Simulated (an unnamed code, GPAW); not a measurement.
**Optical response of a layer of WSO (model structure)**

Aim: how much light one layer of WSO (model structure) absorbs, and at which energies. The cell was made here by substitution or stacking, whether or not such a phase is known. The cell is first relaxed with the unnamed code.

Program: GPAW 26.7.0. Level of theory: DFT, PBE, plane-wave PAW (GPAW data sets), scalar-relativistic, RPA, optical limit. Results are calculated unless marked as measured.

### Step 1. Set-up

The cell holds 3 atoms: 1 W, 1 S and 1 O. Its edges and angles: a = 2.860 Å, b = 2.860 Å, c = 29.470 Å, α = 90.0°, β = 90.0°, γ = 60.0°. The S of the upper face replaced by O in a single layer of WS2. Vacuum lies along c. The height across the vacuum is the one that the program set for its solve, not the one typed.

### Step 2. Relaxation

The structure was built or cut out here, so it is relaxed before any spectrum is computed.

This step: DFT, PBE, plane-wave PAW, default files, scalar-relativistic, relaxation (unnamed code).

input.yaml

```yaml
crystal:
  lattice:
    - [2.8600274251, 0.0, 0.0]
    - [1.4300137125, 2.4768564056, 0.0]
    - [0.0, 0.0, 19.130357]
  atoms:
    - { symbol: W, position: [0.3333333333, 0.3333333333, 0.49911008] }
    - { symbol: S, position: [0.0, 0.0, 0.4259033] }
    - { symbol: O, position: [0.0, 0.0, 0.5740967] }
  periodic: [true, true, false]
kpoints:
  mp_grid: { grid: [9, 9, 1] }
scf:
  occupations: { method: fermi_dirac, width: 0.05 }
hamiltonian:
  xc: pbe
output:
  forces: true
  stress: true
relax:
  f_tol: 0.02
  max_steps: 50
  cell: {}
```

The run is started by

```sh
> dft run input.yaml --threads 1 --pin off --max-ram 4096MiB --backend cpu --events-out ev --progress --plain --runs-dir out
```

Numbers of over 12 decimals in the logs are rounded to 6 here.

The program printed:

```text
Warning: crystal.periodic: the lattice vector that does not repeat stood 0.000° off the slab's normal, 19.130 Å along it as the deck builds it. The run solves the slab on a vector along the normal, 29.470 Å long, with every atom where it was (on the deck's vector they left 16.30 Å outside them, and the widest stretch free of ions among them is 1.43 Å). A fractional position that the run reports is one of the run's ce [...]
crystal.periodic: the lattice vector that does not repeat stood 0.000° off the slab's normal, 19.130 Å along it as the deck builds it. The run solves the slab on a vector along the normal, 29.470 Å long, with every atom where it was (on the deck's vector they left 16.30 Å outside them, and the widest stretch free of ions among them is 1.43 Å). A fractional position that the run reports is one of the run's cell, which [...]
Engine: dft, aarch64-unknown-linux-gnu
Pseudopotentials: kind: paw
Pseudopotential: W, paw, valence charge 14, recommended cutoff 420 eV (normal), W.paw
Pseudopotential: S, paw, valence charge 6, recommended cutoff 420 eV (normal), S.paw
Pseudopotential: O, paw, valence charge 6, recommended cutoff 420 eV (normal), O.paw
Functional definition: PBE
  parameter kappa = 0.804
  parameter beta = 0.066725
  exchange = pbe_x(kappa = kappa, mu = beta*pi^2/3)
  correlation = pbe_c(beta = beta)
Crystal: 3 atoms, lattice volume = 208.762 Å³
Basis set: ecut = 420 eV, 4083 PW (Γ), exchange–correlation on 40×40×400 points (8 copies of the dense FFT grid, shifted against one another)
Bands: 17, of which v1, the nominal top of the filled ones, is band 13 counted from 1 (12 counted from 0)
Symmetry: 6 space group operations
Space group: P3m1 (ITA 156), of the structure as read, at distance tolerance 5.9e-5 Å
k-points: 12 of 81 (time reversal used)
Non-local potential: W, projectors of the file, l = 0: 3, l = 1: 2, l = 2: 2, l = 3: 1
Non-local potential: S, projectors of the file, l = 0: 2, l = 1: 2, l = 2: 2
Non-local potential: O, projectors of the file, l = 0: 2, l = 1: 2, l = 2: 1
PAW form: soft (Blöchl's): semilocal exchange-correlation on the pseudo side does not see the compensation charge
PAW one-centre angular grid: W, 590 points (default); XC on 64 Gauss nodes
PAW one-centre angular grid: S, 110 points (default); XC on 64 Gauss nodes
PAW one-centre angular grid: O, 110 points (default); XC on 64 Gauss nodes
Initial density: superposition of atomic densities (neutral atoms: chi_scale 0, normalization atom), corrected by the library's trained network
Initial wavefunctions: pseudopotential atomic-orbital guess
Functional: x = pbe(κ = 0.804, μ = 0.219515), c = pbe(β = 0.066725)
SCF iter   1: F=—  HF=-11853.947393 eV  |F-HF|=—  |Δ(HF+E_count)|=         —  Δρ=1.30e-2  dr2=1.71e0  ethr=1.77e-3  ⟨swp⟩=15.5  Hψ=2241  notcnv=0
preconditioner: auto → Resta (q_TF=auto, 1.928 Å⁻¹)  ε∞=2.1  [insulator: Δε(μ)=2.135 eV  Ē_g=10.376 eV  σ=0.050 eV  W_gap=1.00  n_scr=18 (ndim 8)  ℏωp=10.9 eV  f_vac=0.788  D(μ)=0.00/eV (n_scr^D=0)  ε∞_Penn≈2.1  vacuum switching on, ρ_ref=7.8e-3 e/Å³]
SCF iter   2: F=—  HF=-11854.437292 eV  |F-HF|=—  |Δ(HF+E_count)|=   4.90e-1  Δρ=2.93e-2  dr2=6.09e0  ethr=1.77e-3  ⟨swp⟩=6.2  Hψ=747  notcnv=0  recentre
SCF iter   3: F=—  HF=-11853.800577 eV  |F-HF|=—  |Δ(HF+E_count)|=   6.37e-1  Δρ=3.15e-3  dr2=1.22e-2  ethr=1.77e-3  ⟨swp⟩=5.3  Hψ=620  notcnv=0
SCF iter   4: F=—  HF=-11853.808594 eV  |F-HF|=—  |Δ(HF+E_count)|=   8.02e-3  Δρ=3.23e-3  dr2=5.42e-2  ethr=4.70e-5  ⟨swp⟩=4.2  Hψ=747  notcnv=0
SCF iter   5: F=—  HF=-11853.803106 eV  |F-HF|=—  |Δ(HF+E_count)|=   5.49e-3  Δρ=6.86e-4  dr2=6.30e-3  ethr=4.70e-5  ⟨swp⟩=3.2  Hψ=402  notcnv=0
SCF iter   6: F=—  HF=-11853.802698 eV  |F-HF|=—  |Δ(HF+E_count)|=   4.08e-4  Δρ=2.98e-4  dr2=4.32e-4  ethr=2.42e-5  ⟨swp⟩=2.5  Hψ=298  notcnv=0
SCF iter   7: F=—  HF=-11853.802672 eV  |F-HF|=—  |Δ(HF+E_count)|=   2.61e-5  Δρ=8.76e-5  dr2=3.57e-5  ethr=1.66e-6  ⟨swp⟩=3.7  Hψ=460  notcnv=0
SCF iter   8: F=—  HF=-11853.802605 eV  |F-HF|=—  |Δ(HF+E_count)|=   6.70e-5  Δρ=1.13e-5  dr2=3.81e-7  ethr=1.37e-7  ⟨swp⟩=4.0  Hψ=484  notcnv=0
SCF iter   9: F=-11853.802605 eV  HF=-11853.802605 eV  |F-HF|=1.10e-8  |Δ(HF+E_count)|=   1.11e-7  Δρ=4.24e-6  dr2=5.52e-8  ethr=3.85e-10  ⟨swp⟩=9.4  Hψ=1274  notcnv=0
SCF 1 converged in 9 iterations: F = -11853.802605 eV  dr2 = 5.52e-8
  greatest PAW one-centre occupation: 0.999 electrons in one spin orbital (limit 2), on the W atom at site 0 (counted from 0), in its partial waves of l = 0
relax step   1: F+E_penalty+E_count = -11853.80260520 eV  Δ(F+E_penalty+E_count) = +0.000e0 eV  max|allowed force component| = 1.238e1 eV/Å  Δτ_max = 0.0000 Å  P = +24.342 N/m  Ω = 208.762 Å³  fix = [c, alpha, beta]  reactions: c +0.000 N/m  (9 SCF iters, dr2 threshold 1.00e-7 eV, accepted)
Crystal: 3 atoms, lattice volume = 229.689 Å³
Basis set: ecut = 420 eV, 4359 PW (Γ), exchange–correlation on 40×40×400 points (8 copies of the dense FFT grid, shifted against one another)
Initial density: handed on by an earlier stage of this run
Initial wavefunctions: those handed on with the density
iter 1 solved again at ethr=2.28e-3 eV; its pass at ethr=3.10e-3 eV (dr2=5.93e-1 eV) is discarded
SCF iter   1: F=—  HF=-11855.757232 eV  |F-HF|=—  |Δ(HF+E_count)|=         —  Δρ=1.77e-2  dr2=5.93e-1  ethr=2.28e-3  ⟨swp⟩=1.0  Hψ=2317  notcnv=0
preconditioner: auto → none  [insulator: Δε(μ)=1.455 eV  Ē_g=10.344 eV  σ=0.050 eV  W_gap=1.00  n_scr=16 (ndim 8)  ℏωp=10.4 eV  f_vac=0.789  D(μ)=0.00/eV (n_scr^D=0)  ε∞_Penn≈2.0]
SCF iter   2: F=—  HF=-11855.720131 eV  |F-HF|=—  |Δ(HF+E_count)|=   3.71e-2  Δρ=1.23e-2  dr2=7.75e-1  ethr=2.28e-3  ⟨swp⟩=4.1  Hψ=524  notcnv=0
SCF iter   3: F=—  HF=-11855.650716 eV  |F-HF|=—  |Δ(HF+E_count)|=   6.94e-2  Δρ=5.57e-3  dr2=4.71e-1  ethr=2.28e-3  ⟨swp⟩=3.9  Hψ=493  notcnv=0
SCF iter   4: F=—  HF=-11855.609752 eV  |F-HF|=—  |Δ(HF+E_count)|=   4.10e-2  Δρ=3.90e-3  dr2=3.27e-2  ethr=1.81e-3  ⟨swp⟩=3.0  Hψ=342  notcnv=0
SCF iter   5: F=—  HF=-11855.606154 eV  |F-HF|=—  |Δ(HF+E_count)|=   3.60e-3  Δρ=2.13e-3  dr2=5.33e-3  ethr=1.26e-4  ⟨swp⟩=3.0  Hψ=466  notcnv=0
SCF iter   6: F=—  HF=-11855.606943 eV  |F-HF|=—  |Δ(HF+E_count)|=   7.89e-4  Δρ=5.67e-4  dr2=3.30e-4  ethr=2.05e-5  ⟨swp⟩=3.6  Hψ=448  notcnv=0
SCF iter   7: F=—  HF=-11855.607014 eV  |F-HF|=—  |Δ(HF+E_count)|=   7.12e-5  Δρ=1.54e-4  dr2=2.38e-5  ethr=1.27e-6  ⟨swp⟩=3.4  Hψ=399  notcnv=0
SCF iter   8: F=—  HF=-11855.607038 eV  |F-HF|=—  |Δ(HF+E_count)|=   2.42e-5  Δρ=3.08e-5  dr2=1.40e-6  ethr=9.14e-8  ⟨swp⟩=3.2  Hψ=452  notcnv=0
[...]
Crystal: 3 atoms, lattice volume = 229.824 Å³
iter 1 solved again at ethr=1.07e-4 eV; its pass at ethr=3.10e-3 eV (dr2=2.79e-2 eV) is discarded
SCF iter   1: F=—  HF=-11855.671621 eV  |F-HF|=—  |Δ(HF+E_count)|=         —  Δρ=3.74e-3  dr2=2.66e-2  ethr=1.07e-4  ⟨swp⟩=3.4  Hψ=1931  notcnv=0
preconditioner: auto → none  [insulator: Δε(μ)=1.598 eV  Ē_g=10.066 eV  σ=0.050 eV  W_gap=1.00  n_scr=16 (ndim 8)  ℏωp=10.4 eV  f_vac=0.788  D(μ)=0.00/eV (n_scr^D=0)  ε∞_Penn≈2.1]
SCF iter   2: F=—  HF=-11855.662451 eV  |F-HF|=—  |Δ(HF+E_count)|=   9.17e-3  Δρ=1.02e-3  dr2=2.10e-3  ethr=1.02e-4  ⟨swp⟩=2.8  Hψ=401  notcnv=0
SCF iter   3: F=—  HF=-11855.663420 eV  |F-HF|=—  |Δ(HF+E_count)|=   9.70e-4  Δρ=1.04e-3  dr2=1.24e-2  ethr=8.08e-6  ⟨swp⟩=4.0  Hψ=536  notcnv=0
SCF iter   4: F=—  HF=-11855.662309 eV  |F-HF|=—  |Δ(HF+E_count)|=   1.11e-3  Δρ=4.29e-4  dr2=1.06e-3  ethr=8.08e-6  ⟨swp⟩=3.2  Hψ=400  notcnv=0
SCF iter   5: F=—  HF=-11855.662244 eV  |F-HF|=—  |Δ(HF+E_count)|=   6.48e-5  Δρ=1.99e-4  dr2=7.91e-5  ethr=4.09e-6  ⟨swp⟩=2.5  Hψ=285  notcnv=0
SCF iter   6: F=—  HF=-11855.662225 eV  |F-HF|=—  |Δ(HF+E_count)|=   1.95e-5  Δρ=6.65e-5  dr2=8.25e-6  ethr=3.04e-7  ⟨swp⟩=3.5  Hψ=390  notcnv=0
SCF iter   7: F=—  HF=-11855.662225 eV  |F-HF|=—  |Δ(HF+E_count)|=   2.97e-7  Δρ=2.51e-5  dr2=5.51e-7  ethr=3.17e-8  ⟨swp⟩=3.2  Hψ=459  notcnv=0
SCF iter   8: F=-11855.662225 eV  HF=-11855.662225 eV  |F-HF|=5.04e-8  |Δ(HF+E_count)|=   1.55e-7  Δρ=5.68e-6  dr2=8.34e-8  ethr=1.15e-9  ⟨swp⟩=8.2  Hψ=1061  notcnv=0
SCF 3 converged in 8 iterations: F = -11855.662225 eV  dr2 = 8.34e-8
relax step   3: F+E_penalty+E_count = -11855.66222516 eV  Δ(F+E_penalty+E_count) = -5.519e-2 eV  max|allowed force component| = 2.699e-2 eV/Å  Δτ_max = 0.0464 Å  P = +0.008 N/m  Ω = 229.824 Å³  energy of the carried Pulay correction = -8.491e-3 eV  fix = [c, alpha, beta]  reactions: c +0.000 N/m  (8 SCF iters, dr2 threshold 3.00e-7 eV, accepted)
[...]
relax step   4: F+E_penalty+E_count = -11855.66218667 eV  Δ(F+E_penalty+E_count) = +3.849e-5 eV  max|allowed force component| = 9.118e-4 eV/Å  Δτ_max = 0.0014 Å  P = -0.039 N/m  Ω = 229.984 Å³  energy of the carried Pulay correction = -8.552e-3 eV  fix = [c, alpha, beta]  reactions: c -0.000 N/m  (6 SCF iters, dr2 threshold 4.55e-8 eV, accepted)
[...]
relax step   5: F+E_penalty+E_count = -11855.67702193 eV  Δ(F+E_penalty+E_count) = -1.484e-2 eV  max|allowed force component| = 3.203e-3 eV/Å  Δτ_max = 0.0000 Å  P = +0.291 N/m  Ω = 229.984 Å³  fix = [c, alpha, beta]  reactions: c +0.000 N/m  stress off target by 2.91e-1 N/m on what of the cell is left free  SCF on the basis re-selected at this cell (its energy is not comparable with the rows above)  (10 SCF iters)
[...]
relax step   6: F+E_penalty+E_count = -11855.67701645 eV  Δ(F+E_penalty+E_count) = +5.478e-6 eV  max|allowed force component| = 1.249e-2 eV/Å  Δτ_max = 0.0013 Å  P = +0.070 N/m  Ω = 230.413 Å³  energy of the carried Pulay correction = -1.577e-4 eV  fix = [c, alpha, beta]  reactions: c +0.000 N/m  (6 SCF iters, dr2 threshold 1.28e-7 eV, accepted)
[...]
relax step   7: F+E_penalty+E_count = -11855.67698308 eV  Δ(F+E_penalty+E_count) = +3.338e-5 eV  max|allowed force component| = 6.757e-3 eV/Å  Δτ_max = 0.0004 Å  P = -0.012 N/m  Ω = 230.526 Å³  energy of the carried Pulay correction = -2.000e-4 eV  fix = [c, alpha, beta]  reactions: c -0.000 N/m  (6 SCF iters, dr2 threshold 7.36e-9 eV, accepted)
iter 1 solved again at ethr=2.89e-7 eV; its pass at ethr=3.10e-3 eV (dr2=7.50e-5 eV) is discarded
SCF iter   1: F=—  HF=-11855.677115 eV  |F-HF|=—  |Δ(HF+E_count)|=         —  Δρ=1.63e-5  dr2=3.14e-8  ethr=2.89e-7  ⟨swp⟩=6.8  Hψ=3198  notcnv=0
eigensolver tolerance schedule: the retry pair's looser diagonalisation over-reported the residual by 2385.24 of it (diagonalisation noise at 0.29 of the residual, at the tolerance the schedule requests for it); recorded, not acted on — ethr = c·dr2/N_el stays at c = 1.0e-1
SCF iter   2: F=—  HF=-11855.677174 eV  |F-HF|=—  |Δ(HF+E_count)|=   5.90e-5  Δρ=8.04e-6  dr2=1.63e-8  ethr=1.21e-10  ⟨swp⟩=6.4  Hψ=802  notcnv=0
SCF iter   3: F=—  HF=-11855.677215 eV  |F-HF|=—  |Δ(HF+E_count)|=   4.13e-5  Δρ=4.61e-6  dr2=5.84e-8  ethr=6.26e-11  ⟨swp⟩=4.5  Hψ=508  notcnv=0  recentre
SCF iter   4: F=—  HF=-11855.677230 eV  |F-HF|=—  |Δ(HF+E_count)|=   1.45e-5  Δρ=1.74e-6  dr2=3.44e-8  ethr=6.26e-11  ⟨swp⟩=3.4  Hψ=365  notcnv=0
SCF iter   5: F=—  HF=-11855.677231 eV  |F-HF|=—  |Δ(HF+E_count)|=   1.23e-6  Δρ=7.87e-7  dr2=3.94e-10  ethr=6.26e-11  ⟨swp⟩=2.8  Hψ=296  notcnv=0
SCF iter   6: F=—  HF=-11855.677232 eV  |F-HF|=—  |Δ(HF+E_count)|=   1.12e-6  Δρ=3.70e-7  dr2=3.60e-11  ethr=1.52e-12  ⟨swp⟩=4.3  Hψ=526  notcnv=0
SCF iter   7: F=-11855.677233 eV  HF=-11855.677233 eV  |F-HF|=4.96e-8  |Δ(HF+E_count)|=   7.15e-7  Δρ=1.04e-7  dr2=1.62e-11  ethr=1.00e-12  ⟨swp⟩=12.2  Hψ=1537  notcnv=0
SCF 8 converged in 7 iterations: F = -11855.677233 eV  dr2 = 1.62e-11
relax step   8: F+E_penalty+E_count = -11855.67723299 eV  Δ(F+E_penalty+E_count) = -2.499e-4 eV  max|allowed force component| = 6.758e-3 eV/Å  Δτ_max = 0.0000 Å  P = -0.011 N/m  Ω = 230.526 Å³  fix = [c, alpha, beta]  reactions: c -0.000 N/m  stress off target by 1.08e-2 N/m on what of the cell is left free  SCF on the basis re-selected at this cell (its energy is not comparable with the rows above)  (7 SCF iters)
basis re-selected at this cell: Δ(F+E_penalty+E_count) = -2.499e-4 eV, ΔP = +0.002 N/m vs the last step (what re-selecting the basis moved, of the pressure what is left beyond the Pulay correction that the steps carried, after the strain that the cell walked since its last selection, with what the two solves' SCF thresholds leave and, on support functions, any second-order correction that the steps lacked; it is no m [...]
SCF converged after 7 iterations
Free energy (F): -11855.677233 eV
Harris-Foulkes:  -11855.677233 eV  (|F-HF|=4.96e-8)
Internal energy: -11855.677233 eV  (E = F + TS)
E sigma→0 (E₀):  -11855.677233 eV
Entropy (-TS):   -0.000000 eV (-0.000 meV/atom)
Fermi energy:    -4.855362 eV
--- Per-component energies (eV) ---
  E_band       = -655.997792
  E_kinetic    = 732.618169
  E_local      = -49182.668414  (includes V_loc(G=0)·N_el)
  E_nonlocal   = 76.055446
  E_hartree    = 24151.817794
  E_xc         = -438.070403
  E_vxc        = -420.683565  (∫ρ·V_xc dr)
  E_paw        = -9320.189971  (= ΣΔE_a)
  E_vpaw       = -164.957265  (= ΣTr[D̂ρ^β])
  E_aug_tail   = 0.002362  (compensation charges beyond the density's cutoff)
  E_ewald      = 22124.757785
  E_smearing   = -0.000000  (= −TS)
  E_closure    = 0.000000  (closes the sum)
  Σ components = -11855.677233   (vs F -11855.677233, Δ=0.00e0)
--- Forces (eV/Å), atoms counted from 1 ---
  atom   1  W      0.00000000    -0.00000000    -0.00586456
  atom   2  S      0.00000000     0.00000000     0.00675791
  atom   3  O     -0.00000000    -0.00000000    -0.00089382
  max |Σ_I F_I| component: 4.64e-7 eV/Å
--- 2D stress c σ (N/m, compression-positive) ---
       -0.010782       0.000000       0.000000
        0.000000      -0.010782       0.000000
        0.000000       0.000000      -0.000000
  P = ½ c Tr σ = -0.0108 N/m
--- Relaxed structure (6 steps of the walk, 6 accepted, 2 SCFs on fresh bases) ---
  F+E_penalty+E_count = -11855.67723299 eV   max|allowed force component| = 6.758e-3 eV/Å   (the final SCF, on the basis selected at the relaxed cell)
  cell:  # Å, volume = 230.5265 Å³
    - [3.005420, 3.0334981706225494e-11, 0]
    - [1.502710, 2.602770, 0]
    - [0, 0, 29.469985]
  atoms:
    - { symbol: W, position: [0.333333, 0.333333, 0.329690] }
    - { symbol: S, position: [-3.383337592464226e-17, 1.1307827102902976e-17, 0.274207] }
    - { symbol: O, position: [-3.536725186191898e-17, 1.1307827102902967e-17, 0.369246] }
```

Elapsed: 34 s, on 1 thread of Arm Neoverse V2, shared host; peak memory 0.41 GiB.

With the open boundary the program solves in a cell lengthened to 29.5 Å along the normal; volumes below are of that cell.

The steps of the relaxation:

```csv
step,energy less that of the first step (eV),largest force component (eV/Å),volume (Å³)
1,0.0000,12.3849,208.76
2,-1.8044,1.5551,229.69
3,-1.8596,0.0270,229.82
4,-1.8596,0.0009,229.98
5*,-1.8744,0.0032,229.98
6,-1.8744,0.0125,230.41
7,-1.8744,0.0068,230.53
8*,-1.8746,0.0068,230.53
```

Relaxation steps marked * repeat the geometry before them on a plane-wave basis chosen anew for their cell, so energy and pressure can jump there.

Forces are held to the 6 operations that the run works with; a distortion that breaks them can't arise in this run.

```csv
cell as run,before,after,change
a (Å),2.860,3.005,+5.1 %
b (Å),2.860,3.005,+5.1 %
```

The atoms that moved most (Å, along periodic axes as changes of fractional coordinates times the final cell, across vacuum about the mean position):

```csv
atom,dx,dy,dz,length
W1,0.000,0.000,0.168,0.168
O3,0.000,0.000,-0.101,0.101
S2,0.000,0.000,-0.067,0.067
```

The relaxed structure:

```
W S O
1.0
     3.00542    0.00000    0.00000
     1.50271    2.60277    0.00000
     0.00000    0.00000   29.46999
W S O
1 1 1
Direct
  0.33333 0.33333 0.32969
  0.00000 0.00000 0.27421
  0.00000 0.00000 0.36925
```

The relaxation ends with a largest force component of 0.0068 eV/Å.

(Part 1 of 2 ends here.)

[Machine, clock and banner lines and Python warnings are left out of the logs.]

[Logs are printed without paths, hosts, clocks, repeated set-up lines and the standing remarks that a program may print on its own settings, such as how far it seeks lower states.]

[Hosts, paths, dates, database ids (printed as entryN), source tags and the programs' standing remarks are cut or masked in the printed files.]
